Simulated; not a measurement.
# Collinear magnetic orders of CoO

Does CoO prefer parallel or opposed moments?

Method: PBEsol with U = 3.5 eV on Co d; plane-wave spin-polarised DFT, collinear, PAW, self-consistent single point; PAW set soft_1.

**1. The starting structure**

It takes space group I4/mmm (No. 139, tetragonal). Conventional cell: a = 3.016 Å, b = 3.016 Å, c = 4.214 Å, α = 90.00°, β = 90.00°, γ = 90.00°. Co has 6 O at 2.11 to 2.13 Å nearest. Nearest to O lie 6 Co at 2.11 to 2.13 Å. Farther neighbours and most contacts between anions are not listed.

**2. Order 1, typed as ferro +**

The density is converged from the given moments; the state reached depends on that start.

All moments start parallel, the simplest order.

Input file input.yaml:

```yaml
crystal:
  lattice:
    - [-1.508, 1.508, 2.1072475377]
    - [1.508, -1.508, 2.1072475377]
    - [1.508, 1.508, -2.1072475377]
  atoms:
    - { symbol: Co, position: [0.0, 0.0, 0.0], spin: 3.0 }
    - { symbol: O, position: [0.5, 0.5, 0.0] }
magnetization:
  spin_polarized: true
kpoints:
  mp_grid: { grid: [12, 12, 12] }
hamiltonian:
  xc: pbesol
  hubbard:
    sites: [{ species: Co, l: d, u_eff: 3.5 }]
    projectors: ortho-atomic
  pseudopotentials: { kind: paw, paw: { folder: soft_1 }, xc_functional: pbe }
scf:
  occupations: { method: fermi_dirac, width: 0.05 }
checkpoint:
  write: ground.run
  compress: false
  write_wavefunctions: false
  write_every: 100000
```

The run is started by

```bash
$ dft run input.yaml --threads 4 --pin off --max-ram 8192MiB --backend cpu --events-out ev --progress --plain --runs-dir out
```

Numbers of over 12 decimals in the logs are rounded to 6 here.

What it wrote:

```text
Engine: dft, aarch64-unknown-linux-gnu
Pseudopotentials: kind: paw
Pseudopotential: Co, paw, valence charge 17, recommended cutoff 420 eV (normal), soft_1/Co.paw
Pseudopotential: O, paw, valence charge 6, recommended cutoff 420 eV (normal), soft_1/O.paw
Functional definition: PBEsol
  exchange = pbesol_x
  correlation = pbesol_c
Crystal: 2 atoms, lattice volume = 19.168 Å³
Basis set: ecut = 420 eV, 339 PW (Γ)
Bands: 17, of which v1, the nominal top of the filled ones, is band 12 counted from 1 (11 counted from 0)
Symmetry: 16 space group operations
Space group: I4/mmm (ITA 139), of the structure as read, at distance tolerance 2.7e-5 Å
Magnetic group: BNS 139.531 (UNI 1191), of the structure as read, at distance tolerance 2.7e-5 Å
k-points: 163 of 1728
Non-local potential: Co, projectors of the file, l = 0: 3, l = 1: 2, l = 2: 3, l = 3: 1
Non-local potential: O, projectors of the file, l = 0: 2, l = 1: 2, l = 2: 1
PAW form: soft (Blöchl's): semilocal exchange-correlation on the pseudo side does not see the compensation charge
PAW frozen core: Co, regenerated for the run's functional, and the local potential with it (the file was generated under x = pbe(κ = 0.804, μ = 0.219515), c = pbe(β = 0.066725))
PAW frozen core: O, regenerated for the run's functional, and the local potential with it (the file was generated under x = pbe(κ = 0.804, μ = 0.219515), c = pbe(β = 0.066725))
PAW one-centre angular grid: Co, 590 points (default); XC on 64 Gauss nodes
PAW one-centre angular grid: O, 110 points (default); XC on 64 Gauss nodes
Initial density: superposition of atomic densities (chi_scale 0.1, normalization cell, long waves kept (reshape's long-wave potential 0.00 eV rms))
Starting moments: Σ|m| = 3 μB on 1 of 2 sites
Initial wavefunctions: pseudopotential atomic-orbital guess
Functional: x = pbesol(κ = 0.804, μ = 0.123457), c = pbesol(β = 0.046)
SCF iter   1: F=—  HF=-5652.034634 eV  |F-HF|=—  |Δ(HF+E_count)|=         —  Δρ=3.51e-1 (↑1.05e-1 ↓3.51e-1)  dr2=2.85e1  dr2_m=3.75e0  M=1.607 μB ∫|m|=1.607 μB  β_m=0.30  ethr=3.10e-3  ⟨swp⟩=5.2  Hψ=24879  notcnv=0
preconditioner: auto → none  [metal: Δε(μ)=0.000 eV  Ē_g=14.697 eV  σ=0.050 eV  W_gap=0.00  n_scr=8 (ndim 8)  ℏωp=32.8 eV  f_vac=0.000  D(μ)=3.99/eV (n_scr^D=64)  sad-step TF]
SCF iter   2: F=—  HF=-5650.304012 eV  |F-HF|=—  |Δ(HF+E_count)|=    1.73e0  Δρ=8.26e-2 (↑5.84e-2 ↓8.26e-2)  dr2=1.07e0  dr2_m=4.60e-1  M=3.000 μB ∫|m|=3.001 μB  β_m=1.00  ethr=3.10e-3  ⟨swp⟩=3.0  Hψ=15054  notcnv=0  defer=122
SCF iter   3: F=—  HF=-5650.158691 eV  |F-HF|=—  |Δ(HF+E_count)|=   1.45e-1  Δρ=2.57e-2 (↑2.57e-2 ↓1.97e-2)  dr2=1.64e-1  dr2_m=8.14e-3  M=3.000 μB ∫|m|=3.007 μB  β_m=0.30  ethr=3.10e-3  ⟨swp⟩=2.9  Hψ=12400  notcnv=0  defer=102
SCF iter   4: F=—  HF=-5650.384888 eV  |F-HF|=—  |Δ(HF+E_count)|=   2.26e-1  Δρ=2.40e-2 (↑7.21e-3 ↓2.40e-2)  dr2=1.03e-1  dr2_m=1.74e-2  M=2.937 μB ∫|m|=2.945 μB  β_m=0.30  ethr=7.13e-4  ⟨swp⟩=2.8  Hψ=11942  notcnv=0  defer=141
Mixer restart at iter 4: flushing history
spin-set hold released at iteration 4 (site moments contracting): the magnetisation degrees of freedom join the quasi-Newton model from the next iteration; the mixer history was flushed
SCF iter   5: F=—  HF=-5650.514121 eV  |F-HF|=—  |Δ(HF+E_count)|=   1.29e-1  Δρ=2.14e-2 (↑9.18e-3 ↓2.14e-2)  dr2=7.72e-2  dr2_m=1.66e-2  M=2.999 μB ∫|m|=3.010 μB  β_m=0.39  ethr=4.46e-4  ⟨swp⟩=2.5  Hψ=10406  notcnv=0  defer=175
SCF iter   6: F=—  HF=-5650.634199 eV  |F-HF|=—  |Δ(HF+E_count)|=   1.20e-1  Δρ=2.36e-2 (↑4.06e-3 ↓2.36e-2)  dr2=3.69e-2  dr2_m=2.33e-2  M=2.962 μB ∫|m|=2.973 μB  β_m=0.62  ethr=3.36e-4  ⟨swp⟩=2.6  Hψ=10104  notcnv=0  defer=189
SCF iter   7: F=—  HF=-5650.770701 eV  |F-HF|=—  |Δ(HF+E_count)|=   1.37e-1  Δρ=1.93e-2 (↑4.57e-3 ↓1.93e-2)  dr2=5.16e-2  dr2_m=1.48e-2  M=3.000 μB ∫|m|=3.013 μB  β_m=0.85  ethr=1.60e-4  ⟨swp⟩=2.6  Hψ=11066  notcnv=0  defer=195
SCF iter   8: F=—  HF=-5650.815601 eV  |F-HF|=—  |Δ(HF+E_count)|=   4.49e-2  Δρ=7.19e-3 (↑2.17e-3 ↓7.19e-3)  dr2=1.03e-2  dr2_m=2.06e-3  M=3.000 μB ∫|m|=3.014 μB  β_m=0.92  ethr=1.60e-4  ⟨swp⟩=2.2  Hψ=8678  notcnv=0  defer=200
SCF iter   9: F=—  HF=-5650.814694 eV  |F-HF|=—  |Δ(HF+E_count)|=   9.07e-4  Δρ=1.93e-3 (↑5.97e-4 ↓1.93e-3)  dr2=6.69e-4  dr2_m=1.42e-4  M=3.000 μB ∫|m|=3.014 μB  β_m=0.96  ethr=4.46e-5  ⟨swp⟩=2.1  Hψ=8590  notcnv=0  defer=200
[...]
SCF 1 converged in 14 iterations: F = -5650.814685 eV  dr2 = 2.13e-10
  greatest PAW one-centre occupation: 1.003 electrons in one spin orbital (limit 2), on the Co atom at site 0 (counted from 0), in its partial waves of l = 1
Symmetry: 4 space group operations
k-points: 476 of 1728
Initial density: read from a saved state, or passed on in memory by an earlier SCF of this step, an earlier step, the calling program or the single point that the run made first
Starting moments: Σ|m| = 3 μB on 1 of 2 sites; this step starts from the density that it was given
[...]
preconditioner: auto → none  [insulator: Δε(μ)=1.034 eV  Ē_g=14.770 eV  σ=0.050 eV  W_gap=1.00  n_scr=8 (ndim 8)  ℏωp=32.8 eV  f_vac=0.000  D(μ)=0.00/eV (n_scr^D=0)  ε∞_Penn≈5.9]
[...]
SCF 2 converged in 6 iterations: F = -5651.387724 eV  dr2 = 1.44e-9
[...]
preconditioner: auto → none  [insulator: Δε(μ)=1.127 eV  Ē_g=14.789 eV  σ=0.050 eV  W_gap=1.00  n_scr=8 (ndim 8)  ℏωp=32.8 eV  f_vac=0.000  D(μ)=0.00/eV (n_scr^D=0)  ε∞_Penn≈5.9]
SCF iter   2: F=-5651.387724 eV  HF=-5651.387724 eV  |F-HF|=2.25e-10  |Δ(HF+E_count)|=   3.15e-9  Δρ=2.70e-6 (↑1.82e-6 ↓2.70e-6)  dr2=4.65e-10  dr2_m=7.12e-10  M=3.000 μB ∫|m|=3.009 μB  ethr=5.85e-12  ⟨swp⟩=5.0  Hψ=55738  notcnv=0
SCF 3 converged in 2 iterations: F = -5651.387724 eV  dr2 = 4.65e-10
Initial wavefunctions: those read from a saved state, or passed on in memory by an earlier step or the calling program
iter 1 solved again at ethr=2.03e-12 eV; its pass at ethr=4.35e-6 eV (dr2=4.66e-10 eV) is discarded
SCF iter   1: F=—  HF=-5651.387724 eV  |F-HF|=—  |Δ(HF+E_count)|=         —  Δρ=2.70e-6 (↑1.82e-6 ↓2.70e-6)  dr2=4.66e-10  dr2_m=7.11e-10  M=3.000 μB ∫|m|=3.009 μB  ethr=2.03e-12  ⟨swp⟩=1.0  Hψ=96677  notcnv=0
SCF iter   2: F=—  HF=-5651.387723 eV  |F-HF|=—  |Δ(HF+E_count)|=   4.82e-7  Δρ=2.44e-5 (↑5.19e-6 ↓2.44e-5)  dr2=4.34e-8  dr2_m=2.61e-8  M=3.000 μB ∫|m|=3.009 μB  ethr=4.35e-10  ⟨swp⟩=1.4  Hψ=73667  notcnv=0
SCF iter   3: F=-5651.387724 eV  HF=-5651.387724 eV  |F-HF|=3.14e-9  |Δ(HF+E_count)|=   4.86e-7  Δρ=3.09e-6 (↑1.75e-6 ↓3.09e-6)  dr2=3.57e-9  dr2_m=1.02e-10  M=3.000 μB ∫|m|=3.009 μB  ethr=4.35e-10  ⟨swp⟩=1.0  Hψ=36176  notcnv=0
an SCF along what the orbitals of the run's state read of its open shells (or to have them read: on a GPU, or by another smearing), with 12 of the crystal's symmetry operations given up (476 k-points in place of 163), reached no lower state that the run goes on to. This is no proof of a minimum
Symmetry: 2 space group operations
k-points: 868 of 1728
iter 1 solved again at ethr=2.03e-12 eV; its pass at ethr=4.35e-6 eV (dr2=4.67e-10 eV) is discarded
SCF iter   1: F=—  HF=-5651.387724 eV  |F-HF|=—  |Δ(HF+E_count)|=         —  Δρ=2.71e-6 (↑1.82e-6 ↓2.71e-6)  dr2=4.67e-10  dr2_m=7.11e-10  M=3.000 μB ∫|m|=3.009 μB  ethr=2.03e-12  ⟨swp⟩=1.0  Hψ=176316  notcnv=0
SCF iter   2: F=—  HF=-5651.387723 eV  |F-HF|=—  |Δ(HF+E_count)|=   8.14e-7  Δρ=4.88e-5 (↑3.65e-5 ↓4.88e-5)  dr2=6.27e-7  dr2_m=4.48e-8  M=3.000 μB ∫|m|=3.009 μB  ethr=4.35e-6  ⟨swp⟩=1.0  Hψ=130410  notcnv=0
SCF iter   3: F=—  HF=-5651.387724 eV  |F-HF|=—  |Δ(HF+E_count)|=   8.15e-7  Δρ=1.16e-5 (↑9.02e-6 ↓1.16e-5)  dr2=5.26e-8  dr2_m=9.48e-10  M=3.000 μB ∫|m|=3.009 μB  ethr=4.35e-10  ⟨swp⟩=1.9  Hψ=77840  notcnv=0
SCF iter   4: F=-5651.387724 eV  HF=-5651.387724 eV  |F-HF|=5.24e-10  |Δ(HF+E_count)|=   2.08e-9  Δρ=1.33e-6 (↑1.02e-6 ↓1.33e-6)  dr2=6.03e-10  dr2_m=2.58e-11  M=3.000 μB ∫|m|=3.009 μB  ethr=2.98e-10  ⟨swp⟩=1.0  Hψ=65977  notcnv=0
an SCF along what the orbitals of the run's state read of its open shells (or to have them read: on a GPU, or by another smearing), with 14 of the crystal's symmetry operations given up (868 k-points in place of 163), reached no lower state that the run goes on to. This is no proof of a minimum
SCF converged after 2 iterations
Stability not told: the lowest value that the SCF's own minimisation read on its close, 5.1e-2 (residual 2.2e-4), is positive but too near zero to vouch for directions that it does not look along: no lower mode is shown, and none is ruled out
Magnetization: 3.0000 μB (13.0000 up, 10.0000 down)
Absolute magnetization: 3.0060 μB (∫|ρ↑−ρ↓|, with the PAW one-centre terms)
Spin contamination: 0.0035 ħ² per cell (⟨S²⟩ above its minimum at these occupations)
Per-site moments (μB) at R_I (Å): [(2.583575, 0.869240), (0.237641, 0.869240)]
Free energy (F): -5651.387724 eV
Harris-Foulkes:  -5651.387724 eV  (|F-HF|=2.25e-10)
Internal energy: -5651.387724 eV  (E = F + TS)
E sigma→0 (E₀):  -5651.387724 eV
Entropy (-TS):   -0.000000 eV (-0.000 meV/atom)
Fermi energy:    14.105165 eV
--- Per-component energies (eV) ---
  E_band       = -316.350959
  E_kinetic    = 454.327811
  E_local      = -3233.969406  (includes V_loc(G=0)·N_el)
  E_nonlocal   = 494.858189
  E_hartree    = 1392.559438
  E_xc         = -159.296947
  E_vxc        = -205.084399  (∫ρ·V_xc dr)
  E_hubbard    = 0.573586  (on-site DFT+U / exact-exchange correction)
  E_vhub       = -11.618045  (the Hubbard potential's part of the band-sum identity)
  E_paw        = -1698.673401  (= ΣΔE_a)
  E_vpaw       = -599.984000  (= ΣTr[D̂ρ^β])
  E_aug_tail   = 0.000727  (compensation charges beyond the density's cutoff)
  E_ewald      = -2901.991429
  E_core_change = 0.223708  (= ΣΔE_core)
  E_smearing   = -0.000000  (= −TS)
  E_closure    = 0.000000  (closes the sum)
  Σ components = -5651.387724   (vs F -5651.387724, Δ=0.00e0)
--- Band table (eV; the first three rows and the last of 952) ---
  k-point 0 ↑: bands = [... 8 lower, 9.2188, 9.2494, 10.9846, 11.0428, 11.0695, 14.8062, 30.3125, 31.4916, ... 1 higher]
  k-point 1 ↑: bands = [... 8 lower, 9.1503, 9.1789, 11.0290, 11.0899, 11.1381, 15.5309, 28.9618, 30.9223, ... 1 higher]
  k-point 2 ↑: bands = [... 8 lower, 9.0055, 9.0598, 11.0730, 11.1204, 11.2697, 17.1022, 27.5434, 29.1379, ... 1 higher]
  k-point 475 ↓: bands = [... 8 lower, 10.2758, 12.0764, 15.3555, 15.6772, 16.0136, 20.5217, 24.3344, 26.0389, ... 1 higher]
Occupation matrices written to <dir>
```

Elapsed: 57 s, on 4 threads of Arm Neoverse V2, shared host; peak memory 1.9 GiB.

Site moment by atom:

```csv
atom,site moment (μB)
Co1,2.58
O2,0.24
```

The run ends ferromagnetic, with moments up to 2.58 μB.

**3. Run 2 (antiferro q=(1/2,1/2,1/2) +−)**

Wavevectors q are in fractions of the reciprocal vectors of the first cell as typed.

Now an order with opposed moments, at the same cutoff and smearing.

To compare like with like, the orbital state of the lowest run so far is carried over.

This order needs a doubled cell of 4 atoms.

Input file input.yaml:

```yaml
crystal:
  lattice:
    - [-3.016, 3.016, 4.2144950754]
    - [0.0, 0.0, 4.2144950754]
    - [0.0, 3.016, 0.0]
  atoms:
    - { symbol: Co, position: [0.0, 0.0, 0.0], spin: 3.0 }
    - { symbol: Co, position: [0.5, 0.0, 0.0], spin: -3.0 }
    - { symbol: O, position: [0.0, 0.5, 0.0] }
    - { symbol: O, position: [0.5, 0.5, 0.0] }
magnetization:
  spin_polarized: true
kpoints:
  mp_grid: { grid: [6, 12, 12] }
hamiltonian:
  xc: pbesol
  hubbard:
    occupation_matrices:
      a0_more:
        matrix:
          - [0.9963, 0.0, 0.0, 0.0, 0.0]
          - [0.0, 0.998, 0.0, 0.0, 0.0]
          - [0.0, 0.0, 0.998, 0.0, 0.0001]
          - [0.0, 0.0, 0.0, 0.998, 0.0]
          - [0.0, 0.0, 0.0001, 0.0, 0.9965]
      a0_less:
        matrix:
          - [0.1714, -0.0877, 0.0, -0.1313, 0.0]
          - [-0.0877, 0.3352, 0.0, 0.4166, 0.0]
          - [0.0, 0.0, 0.956, 0.0, -0.1588]
          - [-0.1313, 0.4166, 0.0, 0.6778, 0.0]
          - [0.0, 0.0, -0.1588, 0.0, 0.1658]
    sites:
      - { site: 0, l: d, u_eff: 3.5, starting_ns: [{ spin: up, occupation_matrix: a0_more }, { spin: down, occupation_matrix: a0_less }] }
      - { site: 1, l: d, u_eff: 3.5, starting_ns: [{ spin: up, occupation_matrix: a0_less }, { spin: down, occupation_matrix: a0_more }] }
    projectors: ortho-atomic
  pseudopotentials: { kind: paw, paw: { folder: soft_1 }, xc_functional: pbe }
scf:
  occupations: { method: fermi_dirac, width: 0.05 }
  lower_state_search: "off"
checkpoint:
  write: ground.run
  compress: false
  write_wavefunctions: false
  write_every: 100000
```

What it wrote:

```text
Warning: crystal.symmetry: narrowed to the stabiliser of the occupation matrices — unitary ops 16 → 4, anti-unitary 16 → 4; lowered by the specified shells (site 0, l: d), (site 1, l: d); largest admitted image defect 8.9e-16, smallest excluded 6.2e-1 — at a splitting's scale: the group the occupation matrices' own texture admits
[...]
Crystal: 4 atoms, lattice volume = 38.336 Å³
Basis set: ecut = 420 eV, 727 PW (Γ)
Bands: 32, of which v1, the nominal top of the filled ones, is band 23 counted from 1 (22 counted from 0)
Symmetry: 4 space group operations
k-points: 260 of 864
[...]
Starting moments: Σ|m| = 6 μB on 2 of 4 sites
[...]
the translation (0.5, 0, 0) carries every atom to within crystal.symmetry.tolerance of an atom of its element with the starting moment reversed, but both spin channels are solved: the dense FFT box has an odd point count along it
SCF iter   1: F=—  HF=-11304.737228 eV  |F-HF|=—  |Δ(HF+E_count)|=         —  Δρ=1.78e-1 (↑1.78e-1 ↓1.78e-1)  dr2=2.85e1  dr2_m=2.48e0  M=0.000 μB ∫|m|=4.064 μB  β_m=0.30  ethr=3.10e-3  ⟨swp⟩=5.2  Hψ=60536  notcnv=0  defer=127
[...]
spin=Collinear: Kerker preconditioning applied to the charge; magnetization (m = ρ↑ − ρ↓) channel mixes plain (no charge-response kernel on spin).
SCF iter   2: F=—  HF=-11302.260503 eV  |F-HF|=—  |Δ(HF+E_count)|=    2.48e0  Δρ=5.36e-2 (↑5.36e-2 ↓5.36e-2)  dr2=8.00e-1  dr2_m=5.25e-1  M=-0.000 μB ∫|m|=5.644 μB  β_m=1.00  ethr=3.10e-3  ⟨swp⟩=3.0  Hψ=38982  notcnv=0  defer=1092
[...]
SCF iter  17: F=-11302.734953 eV  HF=-11302.734953 eV  |F-HF|=2.04e-8  |Δ(HF+E_count)|=   6.80e-8  Δρ=6.52e-6 (↑6.12e-6 ↓6.52e-6)  dr2=3.21e-8  dr2_m=3.08e-9  M=-0.000 μB ∫|m|=5.699 μB  ethr=2.17e-10  ⟨swp⟩=1.0  Hψ=45771  notcnv=0
SCF 1 converged in 17 iterations: F = -11302.734953 eV  dr2 = 3.21e-8
[...]
SCF converged after 17 iterations
Magnetization: -0.0000 μB (23.0000 up, 23.0000 down)
Absolute magnetization: 5.6991 μB (∫|ρ↑−ρ↓|, with the PAW one-centre terms)
[...]
Per-site moments (μB) at R_I (Å): [(2.574775, 0.869240), (-2.574776, 0.869240), (-0.077680, 0.869240), (0.077681, 0.869240)]
Free energy (F): -11302.734953 eV
[...]
Internal energy: -11302.734953 eV  (E = F + TS)
E sigma→0 (E₀):  -11302.734953 eV
Entropy (-TS):   -0.000000 eV (-0.000 meV/atom)
Fermi energy:    14.313327 eV
[...]
--- Specified on-site occupations, and those of the state reported ---
  electrons in the specified blocks: 14.5860 specified, 14.5787 found
  site 0 (l=d) ↓: largest change of an orbital's occupation 0.0072; electrons 2.3062 specified, 2.3063 found; spectral distance 0.0090
  site 1 (l=d) ↑: largest change of an orbital's occupation 0.0072; electrons 2.3062 specified, 2.3063 found; spectral distance 0.0090
[...]
Occupation matrices written to <dir>
```

The job ended after 13 s (4 threads; peak memory 0.76 GiB).

Site moment by atom:

```csv
atom,site moment (μB)
Co1,2.57
Co2,-2.57
O3,-0.08
O4,0.08
```

The run ends antiferromagnetic, with moments up to 2.57 μB, 10.1 meV an atom above the first run in free energy.

**4. Order 3, typed as antiferro q=(0,0,1/2) +−**

A self-consistent run from these starting moments shows which magnetic state they lead to.

To compare like with like, the orbital state of the lowest run so far is carried over.

The cell is doubled to 4 atoms to hold this order.

This run holds the same structure in another cell (a 5.996 → 2.998 Å, b 4.214 → 2.998 Å, c 3.016 → 5.996 Å, α 90.0 → 119.6°, β 59.8 → 119.6°, γ 45.3 → 90.7°).

input.yaml: that of step 3 with these lines changed.

```diff
@@ -2,10 +2,10 @@
   lattice:
-    - [-3.016, 3.016, 4.2144950754]
-    - [0.0, 0.0, 4.2144950754]
-    - [0.0, 3.016, 0.0]
+    - [-1.508, 1.508, 2.1072475377]
+    - [1.508, -1.508, 2.1072475377]
+    - [3.016, 3.016, -4.2144950754]
   atoms:
     - { symbol: Co, position: [0.0, 0.0, 0.0], spin: 3.0 }
-    - { symbol: Co, position: [0.5, 0.0, 0.0], spin: -3.0 }
-    - { symbol: O, position: [0.0, 0.5, 0.0] }
+    - { symbol: Co, position: [0.0, 0.0, 0.5], spin: -3.0 }
     - { symbol: O, position: [0.5, 0.5, 0.0] }
+    - { symbol: O, position: [0.5, 0.5, 0.5] }
 magnetization:
@@ -13,3 +13,3 @@
 kpoints:
-  mp_grid: { grid: [6, 12, 12] }
+  mp_grid: { grid: [12, 12, 6] }
 hamiltonian:
```

What it wrote:

```text
[...]
Crystal: 4 atoms, lattice volume = 38.336 Å³
Basis set: ecut = 420 eV, 723 PW (Γ)
Bands: 32, of which v1, the nominal top of the filled ones, is band 23 counted from 1 (22 counted from 0)
Symmetry: 2 space group operations
k-points: 436 of 864
[...]
Starting moments: Σ|m| = 6 μB on 2 of 4 sites
[...]
Free energy (F): -11302.736178 eV
[...]
Internal energy: -11302.736178 eV  (E = F + TS)
E sigma→0 (E₀):  -11302.736178 eV
Entropy (-TS):   -0.000000 eV (-0.000 meV/atom)
Fermi energy:    14.301569 eV
[...]
--- Specified on-site occupations, and those of the state reported ---
  electrons in the specified blocks: 14.5860 specified, 14.5787 found
[...]
Occupation matrices written to <dir>
[key lines of the parts left out:]
SCF converged after 15 iterations
Magnetization: -0.0000 μB (23.0000 up, 23.0000 down)
```

It took 18 s on 4 threads; peak memory 1.1 GiB; 71 s of CPU time.

Site moment by atom:

```csv
atom,site moment (μB)
Co1,2.58
Co2,-2.58
O3,0.08
O4,-0.08
```

The run ends antiferromagnetic, with moments up to 2.58 μB, 9.82 meV an atom above the first run in free energy.

**5. Run 4 (antiferro q=(0,1/2,0) +−)**

To compare like with like, the orbital state of the lowest run so far is carried over.

The cell is doubled to 4 atoms to hold this order.

This run holds the same structure in another cell (b 2.998 → 5.996 Å, c 5.996 → 2.998 Å).

input.yaml: that of step 4 with these lines changed.

```diff
@@ -3,9 +3,9 @@
     - [-1.508, 1.508, 2.1072475377]
-    - [1.508, -1.508, 2.1072475377]
-    - [3.016, 3.016, -4.2144950754]
+    - [3.016, -3.016, 4.2144950754]
+    - [1.508, 1.508, -2.1072475377]
   atoms:
     - { symbol: Co, position: [0.0, 0.0, 0.0], spin: 3.0 }
-    - { symbol: Co, position: [0.0, 0.0, 0.5], spin: -3.0 }
-    - { symbol: O, position: [0.5, 0.5, 0.0] }
-    - { symbol: O, position: [0.5, 0.5, 0.5] }
+    - { symbol: Co, position: [0.0, 0.5, 0.0], spin: -3.0 }
+    - { symbol: O, position: [0.5, 0.25, 0.0] }
+    - { symbol: O, position: [0.5, 0.75, 0.0] }
 magnetization:
@@ -13,3 +13,3 @@
 kpoints:
-  mp_grid: { grid: [12, 12, 6] }
+  mp_grid: { grid: [12, 6, 12] }
 hamiltonian:
```

What it wrote:

```text
[...]
Crystal: 4 atoms, lattice volume = 38.336 Å³
Basis set: ecut = 420 eV, 711 PW (Γ)
Bands: 32, of which v1, the nominal top of the filled ones, is band 23 counted from 1 (22 counted from 0)
Symmetry: 4 space group operations
[...]
k-points: 242 of 864
[...]
Starting moments: Σ|m| = 6 μB on 2 of 4 sites
[...]
Free energy (F): -11302.981843 eV
[...]
Internal energy: -11302.981843 eV  (E = F + TS)
E sigma→0 (E₀):  -11302.981843 eV
Fermi energy:    13.996312 eV
[...]
--- Specified on-site occupations, and those of the state reported ---
  electrons in the specified blocks: 14.5860 specified, 14.6551 found
[...]
Occupation matrices written to <dir>
[key lines of the parts left out:]
SCF converged after 13 iterations
Magnetization: 0.0000 μB (23.0000 up, 23.0000 down)
```

Elapsed: 8.4 s, on 4 threads; peak memory 0.72 GiB.

The run ends antiferromagnetic, with moments up to 2.51 μB, 51.6 meV an atom below the first run in free energy.

[end of part 1 of 2]

[Logs and program files are shortened in this print: banners, set-up blocks, solver, clock and traceback lines can be left out without a mark of their own.]

[Logs are printed without paths, hosts, clocks, repeated set-up lines and the standing remarks that a program may print on its own settings, such as how far it seeks lower states.]

[Hosts, paths, dates, database ids (printed as entryN), source tags and the programs' standing remarks are cut or masked in the printed files.]

[Where a cell is said to come from a database of computed structures, the database is the Materials Project.]
